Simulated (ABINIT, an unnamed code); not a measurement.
# Do two plane-wave codes agree on P2Ir (P2_1/c)?, part 2 of 2

Wanted: a cross-check of GW on P2Ir (P2_1/c) between programs and kinds of potentials.

ABINIT 10.8.3 and the unnamed code; LDA and many-body steps on it, plane waves. Known limits of the many-body steps: not at the basis limit; no spin polarisation; d states lean on the start; no spin-orbit coupling; coarse k mesh.

So far. Step 3 (Screening, 2×2×2 mesh, 277 bands, screening to 141.5 eV): Local fields lower ε∞ by 6 %. On a Γ-centred mesh this coarse the value itself is usually too large, while a short band sum pulls it down. Step 4 (ABINIT, norm-conserving, Godby-Needs plasmon pole): The gap on the mesh goes from 0.62 eV to 1.37 eV, a correction of +0.75 eV.

### Step 5. The unnamed code, norm-conserving, Godby-Needs plasmon pole

This step: unnamed code; G0W0 on LDA, plane waves, norm-conserving pseudopotentials.

Now the one-shot GW correction: screening in the RPA, then the self-energy of the levels asked for.

The input, input.yaml:

```yaml
crystal:
  lattice:
    - [5.7723350975, 0.0, 0.0]
    - [0.0, 5.80673151, 0.0]
    - [-2.1284997265, 0.0, 5.4731408836]
  atoms:
    - { symbol: P, position: [0.1580067, 0.88188186, 0.87028772] }
    - { symbol: P, position: [0.8419933, 0.38188186, 0.62971228] }
    - { symbol: P, position: [0.8419933, 0.11811814, 0.12971228] }
    - { symbol: P, position: [0.1580067, 0.61811814, 0.37028772] }
    - { symbol: P, position: [0.33432299, 0.37720527, 0.18854639] }
    - { symbol: P, position: [0.66567701, 0.87720527, 0.31145361] }
    - { symbol: P, position: [0.66567701, 0.62279473, 0.81145361] }
    - { symbol: P, position: [0.33432299, 0.12279473, 0.68854639] }
    - { symbol: Ir, position: [0.27186641, 0.49883041, 0.79157869] }
    - { symbol: Ir, position: [0.72813359, 0.99883041, 0.70842131] }
    - { symbol: Ir, position: [0.72813359, 0.50116959, 0.20842131] }
    - { symbol: Ir, position: [0.27186641, 0.00116959, 0.29157869] }
kpoints:
  mp_grid: { grid: [2, 2, 2] }
hamiltonian:
  xc: lda
  pseudopotentials: { kind: nc, accuracy: standard }
scf:
  occupations: { method: fixed }
gw:
  n_empty_bands: 223
  ecut_chi: 141.5
  qp_bands: [v2, c2]
  qp_kpoints: [[0.5, 0.5, 0.5], [0.0, 0.0, 0.0], [0.0, 0.5, 0.5]]
  screening: { model: godby_needs }
  pair_densities: pseudo
  plasmon_pole_fit_frequency: 28.4911
basis:
  ecutwfc: 653.07
```

Command:

```
$ dft run input.yaml --threads 16 --pin off --max-ram 29491MiB --backend cpu --events-out ev --progress --plain --runs-dir out
```

Numbers of over 12 decimals in the logs are rounded to 6 here.

Log:

```text
Warning: basis.ecutwfc = 653.07 eV is below the records' recommended 925.187132 eV, and the density's cutoff is lower with it unless basis.ecutrho_ratio is high enough to keep the records' density cutoff: compare with a run at a higher cutoff
Engine: dft, aarch64-unknown-linux-gnu
Pseudopotentials: kind: nc
Pseudopotential: P, nc, valence charge 5, recommended cutoff 653.07327 eV (normal), P.nc.paw (PseudoDojo's, or run here from an input of PseudoDojo's; its table is named by hamiltonian.pseudopotentials.accuracy)
Pseudopotential: Ir, nc, valence charge 17, recommended cutoff 925.187132 eV (normal), Ir.nc.paw (PseudoDojo's, or run here from an input of PseudoDojo's; its table is named by hamiltonian.pseudopotentials.accuracy)
Functional definition: SPW92
  exchange = slater_x
  correlation = pw_c
Crystal: 12 atoms, lattice volume = 183.451 Å³
Basis set: ecut = 653.07 eV, 6909 PW (Γ)
Bands: 66, of which v1, the nominal top of the filled ones, is band 54 counted from 1 (53 counted from 0)
Symmetry: 4 space group operations
Space group: P21/c (ITA 14), of the structure as read, at distance tolerance 5.7e-5 Å
k-points: 8
Non-local potential: P, projectors of the file, l = 0: 2, l = 1: 2, l = 2: 2
Non-local potential: Ir, projectors of the file, l = 0: 2, l = 1: 2, l = 2: 2, l = 3: 2
Initial density: superposition of atomic densities (chi_scale 0.1, normalization cell, long waves kept (reshape's long-wave potential 0.00 eV rms))
Initial wavefunctions: pseudopotential atomic-orbital guess
Functional: x = slater, c = lda
SCF iter   1: F=—  HF=-14037.215904 eV  |F-HF|=—  |Δ(HF+E_count)|=         —  Δρ=5.62e-2  dr2=3.33e0  ethr=3.10e-3  ⟨swp⟩=4.6  Hψ=1892  notcnv=0  defer=76
preconditioner: auto → Resta (q_TF=auto, 2.498 Å⁻¹)  ε∞=9.0  [insulator: Δε(μ)=0.720 eV  Ē_g=8.455 eV  n_scr=52 (ndim 8)  ℏωp=23.9 eV  f_vac=0.000  ε∞_Penn≈9.0]
SCF iter   2: F=—  HF=-14036.545943 eV  |F-HF|=—  |Δ(HF+E_count)|=   6.70e-1  Δρ=3.24e-2  dr2=1.19e0  ethr=3.09e-3  ⟨swp⟩=1.0  Hψ=608  notcnv=0  defer=68
SCF iter   3: F=—  HF=-14036.181715 eV  |F-HF|=—  |Δ(HF+E_count)|=   3.64e-1  Δρ=3.90e-3  dr2=2.62e-2  ethr=1.10e-3  ⟨swp⟩=3.1  Hψ=889  notcnv=0  defer=78
SCF iter   4: F=—  HF=-14036.178769 eV  |F-HF|=—  |Δ(HF+E_count)|=   2.95e-3  Δρ=1.98e-3  dr2=8.07e-3  ethr=2.43e-5  ⟨swp⟩=2.9  Hψ=935  notcnv=0  defer=80
SCF iter   5: F=—  HF=-14036.177715 eV  |F-HF|=—  |Δ(HF+E_count)|=   1.05e-3  Δρ=3.64e-4  dr2=1.74e-4  ethr=7.48e-6  ⟨swp⟩=2.0  Hψ=701  notcnv=0  defer=80
SCF iter   6: F=—  HF=-14036.177678 eV  |F-HF|=—  |Δ(HF+E_count)|=   3.71e-5  Δρ=7.90e-5  dr2=1.10e-5  ethr=1.61e-7  ⟨swp⟩=2.2  Hψ=784  notcnv=0  defer=74
SCF iter   7: F=—  HF=-14036.177678 eV  |F-HF|=—  |Δ(HF+E_count)|=   2.83e-7  Δρ=9.83e-6  dr2=2.18e-7  ethr=1.02e-8  ⟨swp⟩=2.8  Hψ=989  notcnv=0  defer=62
SCF iter   8: F=-14036.177678 eV  HF=-14036.177678 eV  |F-HF|=1.92e-9  |Δ(HF+E_count)|=   1.70e-8  Δρ=1.96e-6  dr2=7.57e-9  ethr=9.26e-11  ⟨swp⟩=12.2  Hψ=2137  notcnv=0
SCF 1 converged in 8 iterations: F = -14036.177678 eV  dr2 = 7.57e-9
NSCF: frozen V_eff on 8 k-points
G₀W₀ screening: q 1/8
[... further progress lines ...]
NSCF: frozen V_eff on 1 k-points
NSCF: frozen V_eff on 1 k-points
SCF converged after 8 iterations
Free energy (F): -14036.177678 eV
Harris-Foulkes:  -14036.177678 eV  (|F-HF|=1.92e-9)
Internal energy: -14036.177678 eV  (E = F + TS)
E sigma→0 (E₀):  -14036.177678 eV
Fermi energy:    13.767414 eV
--- Per-component energies (eV) ---
  E_band       = -826.342328
  E_kinetic    = 4057.759969
  E_local      = -9882.818980  (includes V_loc(G=0)·N_el)
  E_nonlocal   = 869.194394
  E_hartree    = 3161.489236
  E_xc         = -2775.049549
  E_vxc        = -2193.456504  (∫ρ·V_xc dr)
  E_ewald      = -9466.752748
  E_smearing   = -0.000000  (= −TS)
  E_closure    = -0.000000  (closes the sum)
  Σ components = -14036.177678   (vs F -14036.177678, Δ=0.00e0)
--- Band table (eV; the first three rows and the last of 8) ---
  k-point 0: bands = [... 50 lower, 11.7429, 12.1449, 12.3054, 12.4705, 14.3755, 15.1721, 16.1134, 16.4935, ... 8 higher]
  k-point 1: bands = [... 50 lower, 11.9220, 11.9220, 13.2978, 13.2978, 15.1086, 15.1086, 15.8179, 15.8179, ... 8 higher]
  k-point 2: bands = [... 50 lower, 12.6690, 12.6690, 13.2158, 13.2158, 15.0326, 15.0326, 16.3542, 16.3542, ... 8 higher]
  k-point 7: bands = [... 50 lower, 12.9968, 12.9968, 13.7674, 13.7674, 15.3597, 15.3597, 16.1420, 16.1420, ... 8 higher]
--- G₀W₀: ω_p = 28.4911 eV, 8 q-points, 223 empty bands' worth ---
  eigenvalues of the whole cell's RPA ε∞ on this k-mesh (on a slab, of 1 + 4πα/V) = 17.4567, 19.2867, 21.4316; static W/v taken at q = 0 is 0.051697
  GN-PPA: 1241308/3905745 pairs with Re ω̃² < 0 across q-mesh
  bands read: the sum over 277 bands ends inside a degenerate multiplet in 6 slots, whose members it reads at an even weight; the widest, k=1: bands 277 to 278 (counted from 1) at 1/2 each
    ik  band        ε_KS         Σx   Σc(E_QP)       V_xc       Z   E_QP_lin       E_QP  E_QP is
     0    53     12.3054   -20.8061     3.0313   -18.1936  0.7886    12.7234    12.7242  root
     0    54     12.4705   -20.7304     3.0576   -18.0648  0.7857    12.8617    12.8625  root
     0    55     14.3755   -13.5343    -2.6462   -16.8450  0.7906    15.0415    15.0401  root
     0    56     15.1721    -9.9264    -3.5255   -13.7465  0.7890    15.4670    15.4667  root
     3    53     13.6436   -17.0272     2.0715   -14.9821  0.7947    13.6700    13.6700  root
     3    54     13.6436   -17.0272     2.0715   -14.9821  0.7947    13.6700    13.6700  root
     3    55     15.1641   -13.4756    -2.8502   -16.9886  0.7918    15.8285    15.8270  root
     3    56     15.1641   -13.4756    -2.8502   -16.9886  0.7918    15.8285    15.8270  root
     7    53     13.7674   -15.0837     1.5778   -13.3311  0.7975    13.5925    13.5926  root
     7    54     13.7674   -15.0837     1.5778   -13.3311  0.7975    13.5925    13.5926  root
     7    55     15.3597   -13.3735    -3.4070   -17.5741  0.7931    16.1556    16.1532  root
     7    56     15.3597   -13.3735    -3.4070   -17.5741  0.7931    16.1556    16.1532  root
```

It took 17 s on 16 threads of Arm Neoverse V2, shared host; peak memory 2.6 GiB; 4.2 min of CPU time.

The column dr2 measures how far the density is from self-consistency, as an energy; F and HF (Harris–Foulkes) agree once it is small.

Numbers from this step:

- G0W0 gap on the points computed: 1.370 eV
- starting gap on the mesh: 0.6081 eV
- Z at the valence top: 0.7947
- Z at the conduction bottom: 0.7906
- k of the valence top: 0, -0.5, -0.5
- k of the conduction bottom: 0, 0, 0
- gap by the linearised equation: 1.371 eV

Against G0W0 in ABINIT (2×2×2 mesh, 277 bands, screening to 141.5 eV, Godby-Needs plasmon pole), the gap moves by +0.004 eV.

### Step 6. The unnamed code, PAW, contour deformation

This step: G0W0 on LDA, plane waves, PAW.

input.yaml, as its differences from that of step 5:

```diff
@@ -22,3 +22,2 @@
   xc: lda
-  pseudopotentials: { kind: nc, accuracy: standard }
 scf:
@@ -30,6 +29,2 @@
   qp_kpoints: [[0.5, 0.5, 0.5], [0.0, 0.0, 0.0], [0.0, 0.5, 0.5]]
-  screening: { model: godby_needs }
-  pair_densities: pseudo
-  plasmon_pole_fit_frequency: 28.4911
-basis:
-  ecutwfc: 653.07
+  screening: { model: contour_deformation }
```

Log:

```text
[...]
Crystal: 12 atoms, lattice volume = 183.451 Å³
Basis set: ecut = 420 eV, 3599 PW (Γ)
Bands: 66, of which v1, the nominal top of the filled ones, is band 54 counted from 1 (53 counted from 0)
Symmetry: 4 space group operations
[...]
k-points: 8
[...]
SCF iter   1: F=—  HF=-52470.750091 eV  |F-HF|=—  |Δ(HF+E_count)|=         —  Δρ=7.31e-3  dr2=7.45e-2  ethr=1.77e-3  ⟨swp⟩=5.0  Hψ=1850  notcnv=0  defer=76
[...]
SCF iter   7: F=-52470.723898 eV  HF=-52470.723898 eV  |F-HF|=2.45e-8  |Δ(HF+E_count)|=   2.11e-7  Δρ=5.56e-6  dr2=6.35e-8  ethr=9.26e-11  ⟨swp⟩=11.2  Hψ=2564  notcnv=0
SCF 1 converged in 7 iterations: F = -52470.723898 eV  dr2 = 6.35e-8
[...]
NSCF: frozen V_eff on 8 k-points
G₀W₀ screening: q 1/8
[... further progress lines ...]
[...]
SCF converged after 7 iterations
Free energy (F): -52470.723898 eV
[...]
Internal energy: -52470.723898 eV  (E = F + TS)
E sigma→0 (E₀):  -52470.723898 eV
Fermi energy:    13.772923 eV
[...]
--- Band table (eV; the first three rows and the last of 8) ---
  k-point 0: bands = [... 50 lower, 11.7407, 12.1419, 12.3058, 12.4710, 14.3765, 15.1737, 16.1162, 16.4982, ... 8 higher]
  k-point 1: bands = [... 50 lower, 11.9232, 11.9232, 13.3010, 13.3010, 15.1123, 15.1123, 15.8214, 15.8214, ... 8 higher]
  k-point 2: bands = [... 50 lower, 12.6706, 12.6706, 13.2194, 13.2194, 15.0348, 15.0348, 16.3570, 16.3570, ... 8 higher]
  k-point 7: bands = [... 50 lower, 12.9999, 12.9999, 13.7729, 13.7729, 15.3657, 15.3657, 16.1458, 16.1458, ... 8 higher]
--- G₀W₀: contour deformation, 7 samples at zero and on the imaginary axis and 1 off it, 8 q-points, 223 empty bands' worth ---
[...]
0    53     12.3058   -24.8748     3.0126   -22.3373  0.7540    12.7778    12.7809  root
     0    54     12.4710   -24.8376     3.0408   -22.2809  0.7467    12.9513    12.9551  root
     0    55     14.3765   -17.4289    -2.7075   -20.9423  0.7637    15.1898    15.1823  root
     0    56     15.1737   -12.6719    -3.5871   -16.8958  0.7653    15.8170    15.8105  root
     3    53     13.6474   -20.0954     2.0534   -18.3396  0.7720    13.9441    13.9450  root
     3    54     13.6474   -20.0954     2.0534   -18.3396  0.7720    13.9441    13.9450  root
     3    55     15.1682   -17.6250    -2.9102   -21.3453  0.7634    15.9890    15.9783  root
     3    56     15.1682   -17.6250    -2.9102   -21.3453  0.7634    15.9890    15.9783  root
     7    53     13.7729   -17.5043     1.5610   -16.1583  0.7783    13.9875    13.9879  root
     7    54     13.7729   -17.5043     1.5610   -16.1583  0.7783    13.9875    13.9879  root
     7    55     15.3657   -18.1329    -3.4337   -22.5176  0.7689    16.3310    16.3166  root
     7    56     15.3657   -18.1329    -3.4337   -22.5176  0.7689    16.3310    16.3166  root
```

The job ended after 26 s (16 threads; peak memory 1.8 GiB; 6.1 min of CPU time).

This step gave:

```yaml
g0w0_gap_on_the_points_computed: 1.194 eV
starting_gap_on_the_mesh: 0.6036 eV
z_at_the_valence_top: 0.7783
z_at_the_conduction_bottom: 0.7637
k_of_the_valence_top: -0.5, -0.5, -0.5
k_of_the_conduction_bottom: 0, 0, 0
gap_by_the_linearised_equation: 1.202 eV
```

Against G0W0 in ABINIT (2×2×2 mesh, 277 bands, screening to 141.5 eV, Godby-Needs plasmon pole), the gap moves by −0.172 eV.

### Step 7. The unnamed code, norm-conserving, contour deformation

This step: G0W0 on LDA, plane waves, norm-conserving pseudopotentials.

input.yaml, as its differences from that of step 6:

```diff
@@ -22,2 +22,3 @@
   xc: lda
+  pseudopotentials: { kind: nc, accuracy: standard }
 scf:
@@ -30 +31,4 @@
   screening: { model: contour_deformation }
+  pair_densities: pseudo
+basis:
+  ecutwfc: 653.07
```

Log:

```text
[...]
Crystal: 12 atoms, lattice volume = 183.451 Å³
Basis set: ecut = 653.07 eV, 6909 PW (Γ)
Bands: 66, of which v1, the nominal top of the filled ones, is band 54 counted from 1 (53 counted from 0)
Symmetry: 4 space group operations
[...]
k-points: 8
[...]
3    55     15.1641   -13.4756    -2.8899   -16.9886  0.7621    15.7929    15.7872  root
     3    56     15.1641   -13.4756    -2.8899   -16.9886  0.7621    15.7929    15.7872  root
     7    53     13.7674   -15.0837     1.6075   -13.3311  0.7765    13.6221    13.6224  root
     7    54     13.7674   -15.0837     1.6075   -13.3311  0.7765    13.6221    13.6224  root
     7    55     15.3597   -13.3735    -3.4300   -17.5741  0.7675    16.1390    16.1302  root
     7    56     15.3597   -13.3735    -3.4300   -17.5741  0.7675    16.1390    16.1302  root
[key lines of the parts left out:]
SCF converged after 8 iterations
Free energy (F): -14036.177678 eV
Fermi energy:    13.767414 eV
```

Wall time 26 s (16 threads); peak memory 2.6 GiB.

This step gave:

```yaml
g0w0_gap_on_the_points_computed: 1.319 eV
starting_gap_on_the_mesh: 0.6081 eV
k_of_the_valence_top: 0, -0.5, -0.5
k_of_the_conduction_bottom: 0, 0, 0
gap_by_the_linearised_equation: 1.323 eV
```

Against G0W0 in the unnamed code (2×2×2 mesh, 277 bands, screening to 141.5 eV, contour deformation), the gap moves by +0.124 eV.

### Step 8. Side by side

Times are wall times on the hardware named with each run, good to a factor of about two.

```csv
run,mesh,bands,screening cutoff (eV),DFT gap (eV),gap on the mesh (eV),direct (eV),ε∞ used,time
"ABINIT, norm-conserving, Godby-Needs plasmon pole",2×2×2,277,141.5,0.621,1.366,2.152,18.81,-
"unnamed code, norm-conserving, Godby-Needs plasmon pole",2×2×2,277,141.5,0.608,1.370,-,19.39,17 s
"unnamed code, PAW, contour deformation",2×2×2,277,141.5,0.604,1.194,-,19.43,26 s
"unnamed code, norm-conserving, contour deformation",2×2×2,277,141.5,0.608,1.319,-,19.39,26 s
```

### Step 9. Outcome

```json
{"ABINIT, norm-conserving, Godby-Needs plasmon pole": "1.366 eV", "unnamed code, norm-conserving, Godby-Needs plasmon pole": "1.370 eV", "unnamed code, PAW, contour deformation": "1.194 eV", "unnamed code, norm-conserving, contour deformation": "1.319 eV", "known limits": "not at the basis limit; no spin polarisation; d states lean on the start; no spin-orbit coupling; coarse k mesh"}
```

unnamed code, norm-conserving, Godby-Needs plasmon pole lies +0.004 eV from ABINIT, norm-conserving, Godby-Needs plasmon pole; the starts differ by −0.013 eV and the shifts by +0.017 eV. The unnamed code, PAW, contour deformation lies −0.172 eV from ABINIT, norm-conserving, Godby-Needs plasmon pole; the starts differ by −0.017 eV and the shifts by −0.155 eV. The unnamed code solves the quasiparticle equation for its root while ABINIT linearises it; linearised, the unnamed code gives 1.202 eV, −0.164 eV from ABINIT. The unnamed code, norm-conserving, contour deformation lies −0.047 eV from ABINIT, norm-conserving, Godby-Needs plasmon pole; the starts differ by −0.013 eV and the shifts by −0.035 eV. The unnamed code solves the quasiparticle equation for its root while ABINIT linearises it; linearised, the unnamed code gives 1.323 eV, −0.043 eV from ABINIT. Rows with PAW differ in potentials and in the treatment of core-valence exchange; only pairs with norm-conserving files and the same frequency model test the programs themselves. The unnamed code builds its density on the GW mesh itself and its time holds the whole chain; ABINIT read a density from a denser mesh. Bands and cutoff are finite, so the gap is not at the basis limit. The miss can reach some tenths of an eV and take either sign; the mesh is an error of its own. In the G0W0 runs levels were corrected at 3 k points alone, so a gap called «on the mesh» is the least over those, and an edge elsewhere would be missed. The 2×2×2 mesh is coarse for this cell (its supercell is 12 Å along the shortest edge). The RPA ε∞ on it, from the LDA start, is 17.46, 19.29 and 21.43; such meshes misread the long-range screening, most where the gap is narrow. The runs have no spin polarisation. For a closed low-spin shell that is the natural state; where a d or f shell is open it is a constraint, and the gap is then not the crystal's own. With d states at the gap, one-shot GW leans hard on its start. The many-body steps are scalar-relativistic: spin-orbit coupling is not in them.

[Paths, hosts, dates, memory and timing lines, banners, echoed tables and standing remarks are left out of the program output.]

[Logs are printed without paths, hosts, clocks, repeated set-up lines and the standing remarks that a program may print on its own settings, such as how far it seeks lower states.]

[Runs of the session that timed out or met a known fault of the program may be left out.]

[Hosts, paths, dates, database ids (printed as entryN), source tags and the programs' standing remarks are cut or masked in the printed files.]

[G0W0 gaps are taken among the corrected bands and points alone; a level outside them can change the order at an edge.]

[Where the unnamed code stands beside ABINIT at settings called matched, ABINIT's density can come from a denser mesh and the files from another edition; pairs whose starting gaps differed by over 0.03 eV were left out, so agreement reads better than it is.]
